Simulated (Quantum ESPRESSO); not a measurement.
## LaMnSi2: magnetism against volume

How does volume change the magnetic state of LaMnSi2?

Main program and level: Quantum ESPRESSO 7.5; PBE; plane waves with GBRV 1.5 PBE potentials, no spin-orbit coupling.

Report form: the programs' logs are mostly left out.

## Step 1: The structure

It takes space group Cmcm (No. 63, orthorhombic). The conventional cell has a = 4.191 Å, b = 17.680 Å, c = 4.073 Å, α = 90.00°, β = 90.00°, γ = 90.00°. La has 11 Si at 3.11 to 3.73 Å and 4 Mn at 3.28 to 3.30 Å nearest. Nearest to Mn lie 4 Si at 2.33 to 2.42 Å and 4 Mn at 2.92 Å and 4 La at 3.28 to 3.30 Å. Nearest to Si lie 3 Si at 2.46 to 2.58 Å and 6 La at 3.11 to 3.38 Å. Nearest to Si lie 4 Mn at 2.33 to 2.42 Å and 5 Si at 2.46 to 3.74 Å and 5 La at 3.24 to 3.73 Å. Farther neighbours are not listed.

Structure file:

```cif
data_structure
_symmetry_space_group_name_H-M 'Cmcm'
_symmetry_Int_Tables_number 63
_cell_length_a 4.1910
_cell_length_b 17.6800
_cell_length_c 4.0730
_cell_angle_alpha 90.000
_cell_angle_beta 90.000
_cell_angle_gamma 90.000
_cell_volume 301.80
loop_
_atom_site_label
_atom_site_type_symbol
_atom_site_symmetry_multiplicity
_atom_site_Wyckoff_symbol
_atom_site_fract_x
_atom_site_fract_y
_atom_site_fract_z
_atom_site_occupancy
La1 La 4 c 0.00000 0.10520 0.75000 1
Mn1 Mn 4 c 0.50000 0.24780 0.75000 1
Si1 Si 4 c 0.00000 0.45500 0.75000 1
Si2 Si 4 c 0.00000 0.31600 0.75000 1
```

The cell comes from the Crystallography Open Database.

## Step 2: Volume 0.92, ferro ++

All lengths scale alike; the factor is that of the volume. Atoms keep their fractional places. Seeded atoms are those given a starting moment.

pw.in

```
&CONTROL
  calculation = 'scf'
  prefix = 'pwscf'
  outdir = './tmp'
  pseudo_dir = './pseudo'
  disk_io = 'nowf'
  tprnfor = .true.
  tstress = .true.
/
&SYSTEM
  ibrav = 0
  nat = 8
  ntyp = 3
  ecutwfc = 40
  ecutrho = 280
  nbnd = 49
  occupations = 'smearing'
  smearing = 'fd'
  degauss = 0.00367493
  nspin = 2
  starting_magnetization(1) = 0
  starting_magnetization(2) = 0.2333
  starting_magnetization(3) = 0
/
&ELECTRONS
  conv_thr = 1.6d-08
  electron_maxstep = 150
  mixing_beta = 0.3
/
ATOMIC_SPECIES
La    138.9055 la_pbe_v1.uspp.F.UPF
Mn     54.9380 mn_pbe_v1.5.uspp.F.UPF
Si     28.0850 si_pbe_v1.uspp.F.UPF
CELL_PARAMETERS angstrom
   2.0380598853   -8.5976852238    0.0000000000
   2.0380598853    8.5976852238    0.0000000000
   0.0000000000    0.0000000000    3.9613542892
ATOMIC_POSITIONS crystal
La      0.8948000000    0.1052000000    0.2500000000
La      0.1052000000    0.8948000000    0.7500000000
Mn      0.2522000000    0.7478000000    0.2500000000
Mn      0.7478000000    0.2522000000    0.7500000000
Si      0.5450000000    0.4550000000    0.2500000000
Si      0.4550000000    0.5450000000    0.7500000000
Si      0.6840000000    0.3160000000    0.2500000000
Si      0.3160000000    0.6840000000    0.7500000000
K_POINTS automatic
8 8 8 0 0 0
```

The run is started by

```
$ OMP_NUM_THREADS=1 mpirun -n 4 pw.x -nk 4 -in pw.in > pw.out
```

It took 12 min on 4 MPI ranks of Arm Neoverse V1, shared host; peak memory 1.8 GiB; 50 min of CPU time.

Spin moment in the atom's sphere by atom:

```tsv
atom	spin moment in the atom's sphere (μB)
La1	0.00
La2	0.00
Mn3	1.56
Mn4	1.56
Si5	0.00
Si6	0.00
Si7	-0.05
Si8	-0.05
```

Read from the output:

* smearing term TS: 0.03281 eV
* pressure: 9.598 GPa
* magnetization: 3.242 μB
* absolute magnetization: 3.755 μB
* final state: ferromagnetic

## Step 3: Volume 0.92, antiferro +-

pw.in, as its differences from that of step 2:

```diff
@@ -12,6 +12,6 @@
   nat = 8
-  ntyp = 3
+  ntyp = 4
   ecutwfc = 40
   ecutrho = 280
-  nbnd = 49
+  nbnd = 46
   occupations = 'smearing'
@@ -22,3 +22,4 @@
   starting_magnetization(2) = 0.2333
-  starting_magnetization(3) = 0
+  starting_magnetization(3) = -0.2333
+  starting_magnetization(4) = 0
 /
@@ -31,3 +32,4 @@
 La    138.9055 la_pbe_v1.uspp.F.UPF
-Mn     54.9380 mn_pbe_v1.5.uspp.F.UPF
+Mn1    54.9380 mn_pbe_v1.5.uspp.F.UPF
+Mn2    54.9380 mn_pbe_v1.5.uspp.F.UPF
 Si     28.0850 si_pbe_v1.uspp.F.UPF
@@ -40,4 +42,4 @@
 La      0.1052000000    0.8948000000    0.7500000000
-Mn      0.2522000000    0.7478000000    0.2500000000
-Mn      0.7478000000    0.2522000000    0.7500000000
+Mn1     0.2522000000    0.7478000000    0.2500000000
+Mn2     0.7478000000    0.2522000000    0.7500000000
 Si      0.5450000000    0.4550000000    0.2500000000
```

Wall time 19 min (4 MPI ranks); peak memory 1.8 GiB.

The run was cut off at the time limit after its SCF loop had closed; no result of it is taken.

## Step 4: Volume 0.92, no spin polarisation

pw.in, as its differences from that of step 3:

```diff
@@ -12,3 +12,3 @@
   nat = 8
-  ntyp = 4
+  ntyp = 3
   ecutwfc = 40
@@ -19,7 +19,2 @@
   degauss = 0.00367493
-  nspin = 2
-  starting_magnetization(1) = 0
-  starting_magnetization(2) = 0.2333
-  starting_magnetization(3) = -0.2333
-  starting_magnetization(4) = 0
 /
@@ -32,4 +27,3 @@
 La    138.9055 la_pbe_v1.uspp.F.UPF
-Mn1    54.9380 mn_pbe_v1.5.uspp.F.UPF
-Mn2    54.9380 mn_pbe_v1.5.uspp.F.UPF
+Mn     54.9380 mn_pbe_v1.5.uspp.F.UPF
 Si     28.0850 si_pbe_v1.uspp.F.UPF
@@ -42,4 +36,4 @@
 La      0.1052000000    0.8948000000    0.7500000000
-Mn1     0.2522000000    0.7478000000    0.2500000000
-Mn2     0.7478000000    0.2522000000    0.7500000000
+Mn      0.2522000000    0.7478000000    0.2500000000
+Mn      0.7478000000    0.2522000000    0.7500000000
 Si      0.5450000000    0.4550000000    0.2500000000
```

Wall time 4.6 min (4 MPI ranks); peak memory 1.3 GiB; 18 min of CPU time.

Read from the output:

| Property | Result |
| --- | --- |
| smearing term TS | 0.06700 eV |
| pressure | 7.652 GPa |
| final state | non-magnetic (no spin polarisation) |

## Step 5: Volume 1.04, no spin polarisation

pw.in, as its differences from that of step 4:

```diff
@@ -30,5 +30,5 @@
 CELL_PARAMETERS angstrom
-   2.0380598853   -8.5976852238    0.0000000000
-   2.0380598853    8.5976852238    0.0000000000
-   0.0000000000    0.0000000000    3.9613542892
+   2.1230755307   -8.9563291298    0.0000000000
+   2.1230755307    8.9563291298    0.0000000000
+   0.0000000000    0.0000000000    4.1265982518
 ATOMIC_POSITIONS crystal
```

It took 3.5 min on 4 MPI ranks; peak memory 1.5 GiB.

Residual by cycle:

cycle, log10 residual and a bar from the least value:
```
        1        1.7 #######################
        2        3.0 ##############################
        3        1.3 #####################
        4        0.1 ###############
        5        0.1 ###############
        6       -1.2 #########
        7       -1.6 ######
        8       -2.4 ###
        9       -2.9
```

The run was cut off at its time limit.

After 9 cycles the residual stands at 0.0013.

## Step 6: The series

The runs not shown differ from these in the moved quantity alone.

Final states:

```tsv
volume	ferro ++	antiferro +-	no spin polarisation
0.92	ferromagnetic	-	non-magnetic
0.96	ferromagnetic	antiferromagnetic	non-magnetic
1	ferromagnetic	antiferromagnetic	non-magnetic
1.04	-	-	-
1.08	-	-	-
```

The largest site moment by volume:

```tsv
volume (factor)	ferro ++ (μB)	antiferro +- (μB)
0.9200	1.56	-
0.9600	1.66	1.98
1.0000	1.74	2.23
1.0400	-	-
1.0800	-	-
```

Energy less that of the parallel start against volume; values in meV a seeded atom:

```tsv
volume (factor)	antiferro +-	no spin polarisation
0.9200	-	164
0.9600	120	201
1.0000	87.9	238
1.0400	-	-
1.0800	-	-
```

Energy over the lowest against volume; values in meV an atom:

```tsv
volume (factor)	ferro ++	antiferro +-	no spin polarisation
0.9200	38.8	-	79.9
0.9600	7.30	37.4	57.6
1.0000	0	22.0	59.5
1.0400	-	-	-
1.0800	-	-	-
```

## Step 7: Results

| Quantity | Value |
| --- | --- |
| moment, parallel start | 1.56 to 1.74 μB |
| states met from these starts | antiferromagnetic and ferromagnetic |

**Reading.** The moment of the parallel start goes from 1.56 μB at 0.92 to 1.74 μB at 1. The net moment of the cell goes from 3.24 to 3.47 μB. The radius of the spheres follows the nearest distance, so part of the change of the site moments is the spheres'. The largest moment of the start antiferro +- lies between 1.98 and 2.23 μB. Dashes mark runs that did not finish or were not started for lack of time. The start antiferro +- lies over the parallel one at every finished point, by 87.9 to 120 meV a seeded atom.

[Logs and program files are shortened in this print: banners, set-up blocks, solver, clock and traceback lines can be left out without a mark of their own.]

[Logs are printed without paths, hosts, clocks, repeated set-up lines and the standing remarks that a program may print on its own settings, such as how far it seeks lower states.]

[Hosts, paths, dates, database ids (printed as entryN), source tags and the programs' standing remarks are cut or masked in the printed files.]

[Where a cell is said to come from a database of computed structures, the database is the Materials Project.]
